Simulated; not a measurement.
# BaS (Fm-3m): heat capacity C_V against temperature, fitted and tested on a withheld row

System: BaS (Fm-3m), 1 Ba and 1 S in the cell. Cell as run: a = 4.435, b = 4.435, c = 4.435 Å, angles 60.0, 60.0, 60.0°, 2 atoms. From the study “BaS (Fm-3m): phonons and vibrational spectra”.

Method: DFT LDA, scalar-relativistic, plane waves, PAW; PAW set soft_1. Settings shared by all rows: cutoff 420 eV, 8×8×8 k-mesh, 4×4×4 q-mesh, fixed occupations, PAW set soft 1. Without the field, the optical modes at Γ form one degenerate level at 151 cm⁻¹. With the macroscopic field of the longitudinal modes the top of the zone-centre spectrum lies at 254 cm⁻¹, against 151 cm⁻¹ without it. Spin-orbit coupling is left out, which can matter for the heavy elements here. These are harmonic frequencies at zero temperature: anharmonic shifts, linewidths and thermal expansion are left out.

Harmonic thermodynamic functions per atom, from the density of states. Interpolated from a 4×4×4 q mesh.

Computed values, one withheld:

```csv
temperature (K),heat capacity C_V (J/mol-atom/K)
0,0.00
50,9.79
100,18.22
200,22.87
300,23.98
400,?
500,24.59
600,24.70
700,24.76
800,24.80
900,24.83
1000,24.85
```

What heat capacity C_V should the row at temperature = 400 K hold? Fit a suitable law to the other rows.

**Law.** At high temperature the harmonic heat capacity approaches 3R as C_V = 3R (1 − Θ²/20T² + b/T⁴), a parabola in 1/T², with Θ the second-moment Debye temperature. Only rows above 0.85 × 3R are used. In symbols, C_V = c0 + c1 w + c2 w², w = 10⁴/T², with heat capacity C_V in J/mol-atom/K.

**Fit.** Least squares on 8 rows gives c0 = 24.9406, c1 = -8.905 and c2 = 2.4856.

```csv
temperature (K),w,computed,fit,computed − fit
200,0.25,22.87,22.870,0.000
300,0.11111,23.98,23.982,-0.002
500,0.04,24.59,24.588,0.002
600,0.027778,24.70,24.695,0.005
700,0.020408,24.76,24.760,0.000
800,0.015625,24.80,24.802,-0.002
900,0.012346,24.83,24.831,-0.001
1000,0.01,24.85,24.852,-0.002
```

The intercept, 24.94, stands against 3R = 24.94 J/(mol K). From the linear term, Θ = √(−20 × 10⁴ c1 / c0) = 267 K.

**Prediction.** At temperature = 400 K, w = 0.0625, so the law predicts 24.394 J/mol-atom/K. The computed value is 24.39 J/mol-atom/K, within one unit of its last digit of the prediction. The row lies between fitted rows, so this is an interpolation. The miss is of the size of the rounding of the printed values.

Measured cost: 49 s on 4 threads of AMD EPYC 9R14 (Zen 4), shared host (DFPT phonons, LDA, BaS, 2 atoms, k-mesh 8×8×8, cutoff 420 eV, q-mesh 4×4×4).

[Logs are printed without paths, hosts, clocks, repeated set-up lines and the standing remarks that a program may print on its own settings, such as how far it seeks lower states.]

[Hosts, paths, dates, database ids (printed as entryN), source tags and the programs' standing remarks are cut or masked in the printed files.]
